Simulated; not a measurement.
## B_i (void) (+1) in a 54-atom cell of MgO (Fm-3m)

Aim: the structure, spin and electronic states of B_i (void) in MgO (Fm-3m) with charge +1. The model is a cell of 54 host atoms with 1 B put in.

Method: plane-wave PAW DFT, r2SCAN; relaxation and single points of a defect supercell at fixed charge in a uniform background.

## Step 1: The structure

The cell holds 55 atoms: 27 Mg, 27 O and 1 B. Cell: a = 8.925 Å, b = 8.925 Å, c = 8.925 Å, α = 60.0°, β = 60.0°, γ = 60.0°. It derives from MgO (space group Fm-3m). Nearest the centre at fractional (0.250, 0.250, 0.917): B55 at 0.00 Å, Mg25 at 1.82 Å, O2 at 1.82 Å, Mg19 at 1.82 Å, O24 at 1.82 Å, O12 at 1.82 Å, Mg7 at 1.82 Å, Mg29 at 1.82 Å. The cell carries charge +1.

The host's dielectric constants go in as inputs: 3.24 for the electrons alone, 10.37 with the ions, from a response run on this crystal (DFPT, PBEsol) at that run's own cell.

The cell's shortest repeat is 8.9 Å.

## Step 2: Geometry, r2SCAN

Each atom starts 0.05 Å or so off its site in a random direction: a symmetric start keeps its symmetry, and would miss off-centre moves and Jahn–Teller distortions. Forces are taken at one point at (¼, ¼, ¼). The cell holds 1 electron fewer than the neutral one, with a uniform background that keeps it neutral on the whole.

Contents of qp1.relax/input.yaml:

```yaml
crystal:
  lattice:
    - [0.0, 6.31124291, 6.31124291]
    - [6.31124291, 0.0, 6.31124291]
    - [6.31124291, 6.31124291, 0.0]
  atoms:
    - { symbol: Mg, position: [0.0, 0.0, 0.0] }
    - { symbol: O, position: [0.16666667, 0.16666667, 0.16666667] }
    - { symbol: Mg, position: [0.0, 0.0, 0.33333333] }
    - { symbol: O, position: [0.16666667, 0.16666667, 0.5] }
    - { symbol: Mg, position: [0.0, 0.0, 0.66666667] }
    - { symbol: O, position: [0.16666667, 0.16666667, 0.83333333] }
    - { symbol: Mg, position: [0.0, 0.33333333, 0.0] }
    - { symbol: O, position: [0.16666667, 0.5, 0.16666667] }
    - { symbol: Mg, position: [0.0, 0.33333333, 0.33333333] }
    - { symbol: O, position: [0.16666667, 0.5, 0.5] }
    - { symbol: Mg, position: [0.0, 0.33333333, 0.66666667] }
    - { symbol: O, position: [0.16666667, 0.5, 0.83333333] }
    - { symbol: Mg, position: [0.0, 0.66666667, 0.0] }
    - { symbol: O, position: [0.16666667, 0.83333333, 0.16666667] }
    - { symbol: Mg, position: [0.0, 0.66666667, 0.33333333] }
    - { symbol: O, position: [0.16666667, 0.83333333, 0.5] }
    - { symbol: Mg, position: [0.0, 0.66666667, 0.66666667] }
    - { symbol: O, position: [0.16666667, 0.83333333, 0.83333333] }
    - { symbol: Mg, position: [0.33333333, 0.0, 0.0] }
    - { symbol: O, position: [0.5, 0.16666667, 0.16666667] }
    - { symbol: Mg, position: [0.33333333, 0.0, 0.33333333] }
    - { symbol: O, position: [0.5, 0.16666667, 0.5] }
    - { symbol: Mg, position: [0.33333333, 0.0, 0.66666667] }
    - { symbol: O, position: [0.5, 0.16666667, 0.83333333] }
    - { symbol: Mg, position: [0.33333333, 0.33333333, 0.0] }
    - { symbol: O, position: [0.5, 0.5, 0.16666667] }
    - { symbol: Mg, position: [0.33333333, 0.33333333, 0.33333333] }
    - { symbol: O, position: [0.5, 0.5, 0.5] }
    - { symbol: Mg, position: [0.33333333, 0.33333333, 0.66666667] }
    - { symbol: O, position: [0.5, 0.5, 0.83333333] }
    - { symbol: Mg, position: [0.33333333, 0.66666667, 0.0] }
    - { symbol: O, position: [0.5, 0.83333333, 0.16666667] }
    - { symbol: Mg, position: [0.33333333, 0.66666667, 0.33333333] }
    - { symbol: O, position: [0.5, 0.83333333, 0.5] }
    - { symbol: Mg, position: [0.33333333, 0.66666667, 0.66666667] }
    - { symbol: O, position: [0.5, 0.83333333, 0.83333333] }
    - { symbol: Mg, position: [0.66666667, 0.0, 0.0] }
    - { symbol: O, position: [0.83333333, 0.16666667, 0.16666667] }
    - { symbol: Mg, position: [0.66666667, 0.0, 0.33333333] }
    - { symbol: O, position: [0.83333333, 0.16666667, 0.5] }
    - { symbol: Mg, position: [0.66666667, 0.0, 0.66666667] }
    - { symbol: O, position: [0.83333333, 0.16666667, 0.83333333] }
    - { symbol: Mg, position: [0.66666667, 0.33333333, 0.0] }
    - { symbol: O, position: [0.83333333, 0.5, 0.16666667] }
    - { symbol: Mg, position: [0.66666667, 0.33333333, 0.33333333] }
    - { symbol: O, position: [0.83333333, 0.5, 0.5] }
    - { symbol: Mg, position: [0.66666667, 0.33333333, 0.66666667] }
    - { symbol: O, position: [0.83333333, 0.5, 0.83333333] }
    - { symbol: Mg, position: [0.66666667, 0.66666667, 0.0] }
    - { symbol: O, position: [0.83333333, 0.83333333, 0.16666667] }
    - { symbol: Mg, position: [0.66666667, 0.66666667, 0.33333333] }
    - { symbol: O, position: [0.83333333, 0.83333333, 0.5] }
    - { symbol: Mg, position: [0.66666667, 0.66666667, 0.66666667] }
    - { symbol: O, position: [0.83333333, 0.83333333, 0.83333333] }
    - { symbol: B, position: [0.25, 0.25, 0.916667] }
  host:
    repeats: [3, 3, 3]
    atoms:
      - { symbol: Mg, position: [0.0, 0.0, 0.0] }
      - { symbol: O, position: [0.5, 0.5, 0.5] }
total_charge: 1
basis:
  ecutwfc: 500
  xc_grid: 2
hamiltonian:
  xc: r2scan
  pseudopotentials: { kind: paw, paw: { folder: soft_1 } }
kpoints:
  mp_grid: { grid: [1, 1, 1], shift: [0.25, 0.25, 0.25] }
scf:
  occupations: { method: fixed }
  max_iter: 80
output:
  forces: true
  charged_corrections:
    epsilon: 3.24
    static_epsilon: 10.37
    defect_position: [0.25, 0.25, 0.916667]
relax:
  f_tol: 0.02
  max_steps: 80
  random_displacement: { amplitude: 0.05, seed: 2707 }
checkpoint:
  write: "../qp1.relax.run"
  compress: false
  write_wavefunctions: true
  write_every: 100000
```

Command:

```sh
dft run input.yaml --threads 4 --pin off --max-ram 7536MiB --backend cpu --events-out ev --progress --plain --runs-dir out
```

Numbers of over 12 decimals in the logs are rounded to 6 here.

What it wrote:

```text
[... repeated set-up lines and file paths are left out, and long positions are rounded to six places ...]
Engine: dft, aarch64-unknown-linux-gnu
Pseudopotentials: kind: paw
Pseudopotential: Mg, paw, valence charge 10, recommended cutoff 500 eV (meta_gga), soft_1/Mg.paw
Pseudopotential: O, paw, valence charge 6, recommended cutoff 500 eV (meta_gga), soft_1/O.paw
Pseudopotential: B, paw, valence charge 3, recommended cutoff 500 eV (meta_gga), soft_1/B.paw
Functional definition: r2SCAN
  parameter k0 = 0.174
  parameter k1 = 0.065
  parameter a1 = 4.9479
  exchange = r2scan_x(k0 = k0, k1 = k1, a1 = a1)
  correlation = r2scan_c
Crystal: 55 atoms, lattice volume = 502.776 Å³
Basis set: ecut = 500 eV, 12675 PW (Γ), exchange–correlation on 144×144×144 points (8 copies of the dense FFT grid, shifted against one another)
Bands: 272, of which v1, the nominal top of the filled ones, is band 217 counted from 1 (216 counted from 0)
Symmetry: 1 space group operations
k-points: 1
Non-local potential: Mg, projectors of the file, l = 0: 3, l = 1: 2, l = 2: 1
Non-local potential: O, projectors of the file, l = 0: 2, l = 1: 2, l = 2: 1
Non-local potential: B, projectors of the file, l = 0: 2, l = 1: 2, l = 2: 1
PAW form: soft (Blöchl's): semilocal exchange-correlation on the pseudo side does not see the compensation charge
PAW frozen core: Mg, regenerated for the run's functional (the file was generated under x = pbe(κ = 0.804, μ = 0.219515), c = pbe(β = 0.066725))
PAW frozen core: O, regenerated for the run's functional (the file was generated under x = pbe(κ = 0.804, μ = 0.219515), c = pbe(β = 0.066725))
PAW frozen core: B, regenerated for the run's functional (the file was generated under x = pbe(κ = 0.804, μ = 0.219515), c = pbe(β = 0.066725))
PAW one-centre angular grid: Mg, 302 points (default); XC on 224 Gauss nodes
PAW one-centre angular grid: O, 302 points (default); XC on 160 Gauss nodes
PAW one-centre angular grid: B, 302 points (default); XC on 223 of its mesh's 2233 points in the sphere
Initial density: superposition of atomic densities (chi_scale 0.1, normalization cell, long waves kept (reshape's long-wave potential 0.09 eV rms))
Initial wavefunctions: pseudopotential atomic-orbital guess
Functional: x = r2scan, c = r2scan; τ floored in thin density (d = 2e-4 eV/Å³)
SCF iter   1: F=—  HF=-67595.023621 eV  |F-HF|=—  |Δ(HF+E_count)|=         —  Δρ=8.69e-2  dr2=2.29e1  dr2_τ=2.00e0  ethr=3.10e-3  ⟨swp⟩=5.0  Hψ=785  notcnv=0  defer=53
preconditioner: auto → Resta (q_TF=auto, 2.662 Å⁻¹)  ε∞=3.1  [insulator: Δε(μ)=1.497 eV  Ē_g=16.908 eV  n_scr=168 (ndim 8)  ℏωp=24.5 eV  f_vac=0.000  ε∞_Penn≈3.1]
SCF iter   2: F=—  HF=-67600.503457 eV  |F-HF|=—  |Δ(HF+E_count)|=    5.48e0  Δρ=4.35e-2  dr2=6.08e0  dr2_τ=3.37e-1  ethr=3.10e-3  ⟨swp⟩=2.0  Hψ=484  notcnv=0  defer=52
SCF iter   3: F=—  HF=-67604.280397 eV  |F-HF|=—  |Δ(HF+E_count)|=    3.78e0  Δρ=1.78e-2  dr2=1.23e0  dr2_τ=1.68e-1  ethr=1.40e-3  ⟨swp⟩=2.0  Hψ=405  notcnv=0  defer=52
SCF iter   4: F=—  HF=-67604.473662 eV  |F-HF|=—  |Δ(HF+E_count)|=   1.93e-1  Δρ=6.89e-3  dr2=2.10e-1  dr2_τ=2.12e-2  ethr=2.82e-4  ⟨swp⟩=3.0  Hψ=404  notcnv=0  defer=53
SCF iter   5: F=—  HF=-67604.498669 eV  |F-HF|=—  |Δ(HF+E_count)|=   2.50e-2  Δρ=2.61e-3  dr2=2.90e-2  dr2_τ=3.79e-3  ethr=4.85e-5  ⟨swp⟩=3.0  Hψ=334  notcnv=0  defer=53
SCF iter   6: F=—  HF=-67604.498772 eV  |F-HF|=—  |Δ(HF+E_count)|=   1.03e-4  Δρ=7.10e-4  dr2=1.40e-3  dr2_τ=1.11e-4  ethr=6.68e-6  ⟨swp⟩=3.0  Hψ=334  notcnv=0  defer=53
SCF iter   7: F=—  HF=-67604.501605 eV  |F-HF|=—  |Δ(HF+E_count)|=   2.83e-3  Δρ=3.98e-4  dr2=7.26e-4  dr2_τ=6.78e-5  ethr=3.23e-7  ⟨swp⟩=2.0  Hψ=383  notcnv=0  defer=53
SCF iter   8: F=—  HF=-67604.501559 eV  |F-HF|=—  |Δ(HF+E_count)|=   4.63e-5  Δρ=5.73e-5  dr2=1.17e-5  dr2_τ=1.51e-6  ethr=1.67e-7  ⟨swp⟩=2.0  Hψ=332  notcnv=0  defer=53
SCF iter   9: F=-67604.501571 eV  HF=-67604.501569 eV  |F-HF|=1.36e-6  |Δ(HF+E_count)|=   1.07e-5  Δρ=2.21e-5  dr2=1.09e-6  dr2_τ=2.19e-7  ethr=2.30e-9  ⟨swp⟩=4.0  Hψ=792  notcnv=0
SCF 1 converged in 9 iterations: F = -67604.501571 eV  dr2 = 1.09e-6
  greatest PAW one-centre occupation: 1.000 electrons in one spin orbital (limit 2), on the Mg atom at site 24 (counted from 0), in its partial waves of l = 0
relax step   1: F+E_penalty+E_count = -67604.50157086 eV  Δ(F+E_penalty+E_count) = +0.000e0 eV  max|allowed force component| = 5.640e0 eV/Å  Δτ_max = 0.0000 Å  (9 SCF iters, dr2 threshold 1.00e-5 eV, accepted)
[... the SCF cycles and remarks between the steps are left out from here to the last step ...]
relax step   2: F+E_penalty+E_count = -67607.98526416 eV  Δ(F+E_penalty+E_count) = -3.484e0 eV  max|allowed force component| = 3.308e0 eV/Å  Δτ_max = 0.1120 Å  (6 SCF iters, dr2 threshold 1.00e-4 eV, accepted)
relax step   3: F+E_penalty+E_count = -67610.55225732 eV  Δ(F+E_penalty+E_count) = -2.567e0 eV  max|allowed force component| = 1.852e0 eV/Å  Δτ_max = 0.2000 Å  (7 SCF iters, dr2 threshold 1.00e-4 eV, accepted)
relax step   4: F+E_penalty+E_count = -67611.76748600 eV  Δ(F+E_penalty+E_count) = -1.215e0 eV  max|allowed force component| = 2.004e0 eV/Å  Δτ_max = 0.1959 Å  (6 SCF iters, dr2 threshold 1.00e-4 eV, accepted)
relax step   5: F+E_penalty+E_count = -67612.08247154 eV  Δ(F+E_penalty+E_count) = -3.150e-1 eV  max|allowed force component| = 8.159e-1 eV/Å  Δτ_max = 0.0673 Å  (6 SCF iters, dr2 threshold 1.00e-4 eV, accepted)
relax step   6: F+E_penalty+E_count = -67612.27453279 eV  Δ(F+E_penalty+E_count) = -1.921e-1 eV  max|allowed force component| = 8.559e-1 eV/Å  Δτ_max = 0.0993 Å  (6 SCF iters, dr2 threshold 1.00e-4 eV, accepted)
relax step   7: F+E_penalty+E_count = -67612.26356137 eV  Δ(F+E_penalty+E_count) = +1.097e-2 eV  max|allowed force component| = 1.082e0 eV/Å  Δτ_max = 0.1988 Å  (7 SCF iters, dr2 threshold 1.00e-4 eV, rejected (line search))
relax step   8: F+E_penalty+E_count = -67612.44070883 eV  Δ(F+E_penalty+E_count) = -1.662e-1 eV  max|allowed force component| = 3.644e-1 eV/Å  Δτ_max = 0.0994 Å  (8 SCF iters, accepted)
relax step   9: F+E_penalty+E_count = -67612.41386270 eV  Δ(F+E_penalty+E_count) = +2.685e-2 eV  max|allowed force component| = 7.215e-1 eV/Å  Δτ_max = 0.0734 Å  (5 SCF iters, dr2 threshold 2.41e-5 eV, rejected (line search))
relax step  10: F+E_penalty+E_count = -67612.45498720 eV  Δ(F+E_penalty+E_count) = -1.428e-2 eV  max|allowed force component| = 1.378e-1 eV/Å  Δτ_max = 0.0226 Å  (7 SCF iters, accepted)
relax step  11: F+E_penalty+E_count = -67612.45536645 eV  Δ(F+E_penalty+E_count) = -3.792e-4 eV  max|allowed force component| = 2.197e-1 eV/Å  Δτ_max = 0.0500 Å  (6 SCF iters, dr2 threshold 2.72e-6 eV, accepted)
relax step  12: F+E_penalty+E_count = -67612.45057960 eV  Δ(F+E_penalty+E_count) = +4.787e-3 eV  max|allowed force component| = 5.990e-1 eV/Å  Δτ_max = 0.0750 Å  (6 SCF iters, dr2 threshold 6.90e-6 eV, rejected (line search))
relax step  13: F+E_penalty+E_count = -67612.46417829 eV  Δ(F+E_penalty+E_count) = -8.812e-3 eV  max|allowed force component| = 6.268e-2 eV/Å  Δτ_max = 0.0339 Å  (7 SCF iters, accepted)
relax step  14: F+E_penalty+E_count = -67612.46585175 eV  Δ(F+E_penalty+E_count) = -1.673e-3 eV  max|allowed force component| = 1.420e-2 eV/Å  Δτ_max = 0.0375 Å  (6 SCF iters, accepted)
relax step  15: F+E_penalty+E_count = -67612.46642302 eV  Δ(F+E_penalty+E_count) = -5.713e-4 eV  max|allowed force component| = 2.446e-2 eV/Å  Δτ_max = 0.0328 Å  (6 SCF iters, accepted)
relax step  16: F+E_penalty+E_count = -67612.46262243 eV  Δ(F+E_penalty+E_count) = +3.801e-3 eV  max|allowed force component| = 1.545e-1 eV/Å  Δτ_max = 0.0844 Å  (8 SCF iters, rejected (line search))
SCF iter   1: F=—  HF=-67612.463213 eV  |F-HF|=—  |Δ(HF+E_count)|=         —  Δρ=2.97e-3  dr2=3.03e-2  dr2_τ=1.30e-1  ethr=7.26e-5  ⟨swp⟩=5.0  Hψ=486  notcnv=0  defer=53
SCF iter   2: F=—  HF=-67612.465437 eV  |F-HF|=—  |Δ(HF+E_count)|=   2.22e-3  Δρ=1.54e-3  dr2=7.56e-3  dr2_τ=3.64e-4  ethr=6.97e-6  ⟨swp⟩=2.0  Hψ=401  notcnv=0  defer=53
SCF iter   3: F=—  HF=-67612.466031 eV  |F-HF|=—  |Δ(HF+E_count)|=   5.94e-4  Δρ=3.58e-4  dr2=4.65e-4  dr2_τ=8.39e-5  ethr=1.74e-6  ⟨swp⟩=2.0  Hψ=435  notcnv=0  defer=53
SCF iter   4: F=—  HF=-67612.466068 eV  |F-HF|=—  |Δ(HF+E_count)|=   3.70e-5  Δρ=1.09e-4  dr2=3.68e-5  dr2_τ=4.76e-6  ethr=1.07e-7  ⟨swp⟩=2.0  Hψ=433  notcnv=0  defer=51
SCF iter   5: F=—  HF=-67612.466661 eV  |F-HF|=—  |Δ(HF+E_count)|=   5.93e-4  Δρ=3.52e-5  dr2=4.26e-6  dr2_τ=4.34e-7  ethr=8.49e-9  ⟨swp⟩=2.0  Hψ=331  notcnv=0  defer=50
SCF iter   6: F=—  HF=-67612.466663 eV  |F-HF|=—  |Δ(HF+E_count)|=   1.94e-6  Δρ=7.33e-6  dr2=2.09e-7  dr2_τ=1.81e-8  ethr=9.82e-10  ⟨swp⟩=2.0  Hψ=331  notcnv=0  defer=50
SCF iter   7: F=-67612.466663 eV  HF=-67612.466663 eV  |F-HF|=3.85e-8  |Δ(HF+E_count)|=   4.95e-8  Δρ=4.36e-6  dr2=6.42e-8  dr2_τ=8.02e-9  ethr=2.30e-11  ⟨swp⟩=4.0  Hψ=819  notcnv=0
SCF 17 converged in 7 iterations: F = -67612.466663 eV  dr2 = 6.42e-8
relax step  17: F+E_penalty+E_count = -67612.46666273 eV  Δ(F+E_penalty+E_count) = -2.397e-4 eV  max|allowed force component| = 1.787e-2 eV/Å  Δτ_max = 0.0406 Å  (7 SCF iters, accepted)
NSCF: frozen V_eff on 1 k-points
the band table was solved once a step of the walk had ended and its energy, with any forces and stress, was formed, with the checks that follow a solve (1130 applications of the Hamiltonian). They found nothing against the state; [...]
iter 1 solved again at ethr=1.48e-11 eV; its pass at ethr=3.10e-3 eV (dr2=6.41e-8 eV) is discarded
SCF iter   1: F=—  HF=-67612.466663 eV  |F-HF|=—  |Δ(HF+E_count)|=         —  Δρ=4.35e-6  dr2=6.41e-8  dr2_τ=8.01e-9  ethr=1.48e-11  ⟨swp⟩=1.0  Hψ=755  notcnv=0
SCF iter   2: F=-67612.466663 eV  HF=-67612.466663 eV  |F-HF|=1.44e-9  |Δ(HF+E_count)|=   1.01e-8  Δρ=1.06e-6  dr2=3.76e-9  dr2_τ=1.32e-9  ethr=1.48e-11  ⟨swp⟩=3.0  Hψ=602  notcnv=0
SCF 18 converged in 2 iterations: F = -67612.466663 eV  dr2 = 3.76e-9
NSCF: frozen V_eff on 1 k-points
the band table was solved once a step of the walk had ended and its energy, with any forces and stress, was formed, with the checks that follow a solve (796 applications of the Hamiltonian). They found nothing against the state; [...]
SCF converged after 2 iterations
Free energy (F): -67612.466663 eV
Harris-Foulkes:  -67612.466663 eV  (|F-HF|=1.44e-9)
Internal energy: -67612.466663 eV  (E = F + TS)
E sigma→0 (E₀):  -67612.466663 eV
Fermi energy:    11.798854 eV
--- Per-component energies (eV) ---
  E_band       = -8362.090865
  E_kinetic    = 6660.109029
  E_local      = -45873.350095  (includes V_loc(G=0)·N_el)
  E_nonlocal   = 6669.392621
  E_hartree    = 15296.176003
  E_xc         = -2692.858867
  E_vxc        = -3875.022792  (∫ρ·V_xc dr)
  E_paw        = -12746.589631  (= ΣΔE_a)
  E_vpaw       = -2782.328728  (= ΣTr[D̂ρ^β])
  E_aug_tail   = 0.006920  (compensation charges beyond the density's cutoff)
  E_vtau       = 246.750112  (kinetic-family band-sum trace: ∫τ·v_τ [+ j·A + Jᵃ·Aᵃ] dr)
  E_ewald      = -34923.764173
  E_core_change = -1.588470  (= ΣΔE_core)
  E_smearing   = -0.000000  (= −TS)
  E_closure    = 0.000000  (closes the sum)
  E_deformation_potential = 18.608374  (in the stress; not in F)
  Σ components = -67612.466663   (vs F -67612.466663, Δ=0.00e0)
--- Forces (eV/Å), atoms counted from 1 ---
  atom   1  Mg    -0.00416659    -0.00223293     0.00331077
  atom   2  O      0.01373949     0.01056955    -0.01744479
  [... 3 atoms left out ...]
  atom   6  O      0.00025205     0.00038619    -0.00138801
  atom   7  Mg    -0.00568895    -0.00002258     0.00445245
  atom   8  O      0.00254812     0.00197542     0.00230940
  [... 3 atoms left out ...]
  atom  12  O      0.00740405    -0.00346469     0.00397045
  [... 6 atoms left out ...]
  atom  19  Mg    -0.00129758    -0.00670764     0.00507909
  [... 4 atoms left out ...]
  atom  24  O      0.00097549    -0.00032078     0.00125970
  atom  25  Mg    -0.00698328    -0.00708886     0.00367780
  [... 3 atoms left out ...]
  atom  29  Mg    -0.01045963    -0.00573010     0.00997298
  [... 25 atoms left out ...]
  atom  55  B     -0.01222791    -0.01780032     0.00688055
  max |Σ_I F_I| component: 2.36e-2 eV/Å
--- Charged-cell corrections in eV (Makov–Payne, q = +1.000 e, ε = 10.370) ---
  F (periodic)     = -67612.466663  (uncorrected; the corrections below are reported, never added to it)
  E_corr1          = +0.252188  (monopole, q²α_M/2εL)
  F Makov-Payne    = -67612.214475  (F + E_corr1; no measured alignment; for a localised charge, not one spread in a band: unchecked)
  no potential alignment in this run, which stands beside a crystal: run the host's input off dft write-host-input, and read the two finished runs by dft place-levels (neither reads a slab, a wire or a sheet, whose cell leaves a vacuum)
--- Band table (eV) ---
  k-point 0: bands = ["-67.3939", "-67.3881", "-67.3690", "-67.0843", [... 264 left out ...] "21.4586", "21.4742", "21.5111", "21.6718"]
--- Relaxed structure (17 steps of the walk, 13 accepted, 0 SCFs on fresh bases) ---
  F+E_penalty+E_count = -67612.46666273 eV   max|allowed force component| = 1.787e-2 eV/Å
  atoms:
    - { symbol: Mg, position: [-0.004108, -0.004412, 0.005095] }
    - { symbol: O, position: [0.142299, 0.143009, 0.232235] }
    [... 3 atoms left out ...]
    - { symbol: O, position: [0.193126, 0.192210, 0.807777] }
    - { symbol: Mg, position: [-0.009960, 0.323650, 0.027574] }
    - { symbol: O, position: [0.163094, 0.502136, 0.165642] }
    [... 3 atoms left out ...]
    - { symbol: O, position: [0.196555, 0.480021, 0.795720] }
    [... 6 atoms left out ...]
    - { symbol: Mg, position: [0.324185, -0.012000, 0.028393] }
    [... 4 atoms left out ...]
    - { symbol: O, position: [0.482226, 0.196481, 0.792664] }
    - { symbol: Mg, position: [0.328543, 0.328647, 0.030161] }
    [... 3 atoms left out ...]
    - { symbol: Mg, position: [0.358318, 0.358148, 0.591543] }
    [... 25 atoms left out ...]
    - { symbol: B, position: [0.272755, 0.268831, 0.870453] }
```

The job ended after 3.2 min (4 threads of Arm Neoverse V1, shared host; peak memory 1.5 GiB).

Step by step:

```
step  energy less that of the first step (eV)  largest force component (eV/Å)
   1                                   0.0000                          5.6401
   2                                  -3.4837                          3.3085
   3                                  -6.0507                          1.8521
   4                                  -7.2659                          2.0041
   5                                  -7.5809                          0.8159
   6                                  -7.7730                          0.8559
   7                                  -7.7620                          1.0825
   8                                  -7.9391                          0.3644
   9                                  -7.9123                          0.7215
  10                                  -7.9534                          0.1378
  11                                  -7.9538                          0.2197
  12                                  -7.9490                          0.5990
  13                                  -7.9626                          0.0627
  14                                  -7.9643                          0.0142
  15                                  -7.9649                          0.0245
  16                                  -7.9611                          0.1545
  17                                  -7.9651                          0.0179
```

Relaxation steps 7, 9, 12, 16 were tried and not accepted.

The atoms that moved most (Å, from the sites as typed, ahead of the random displacement, the mean shift of all atoms taken out):

```
atom      dx      dy      dz  length
Mg29  -0.313  -0.314   0.307   0.539
  O2   0.269   0.262  -0.310   0.487
 O24  -0.064  -0.367   0.069   0.378
 O12  -0.359  -0.047   0.056   0.366
 B55  -0.168  -0.146   0.255   0.339
  O6   0.005   0.008   0.321   0.321
Mg25   0.166   0.162  -0.067   0.241
Mg19   0.108   0.124  -0.140   0.216
```

The largest force component ends at 0.0179 eV/Å, within the tolerance of 0.02 eV/Å. The energy fell by 7.97 eV, counted from the randomly displaced start.

Neighbours of B55 at the end:

```
atom  distance (Å)
 O24         1.529
 O12         1.541
  O6         1.597
Mg29         2.034
Mg25         2.074
Mg19         2.108
 Mg7         2.118
  O2         2.639
```

(Part 1 of 2 ends here.)

[Logs are printed without paths, hosts, clocks, repeated set-up lines and the standing remarks that a program may print on its own settings, such as how far it seeks lower states.]

[Hosts, paths, dates, database ids (printed as entryN), source tags and the programs' standing remarks are cut or masked in the printed files.]

[A defect's name tells the site on which it was built; relaxed atoms can leave that site.]

[For some hosts the program warned that the k-mesh of the response run may be too coarse for force constants and the static dielectric constant; such warnings are not shown here.]
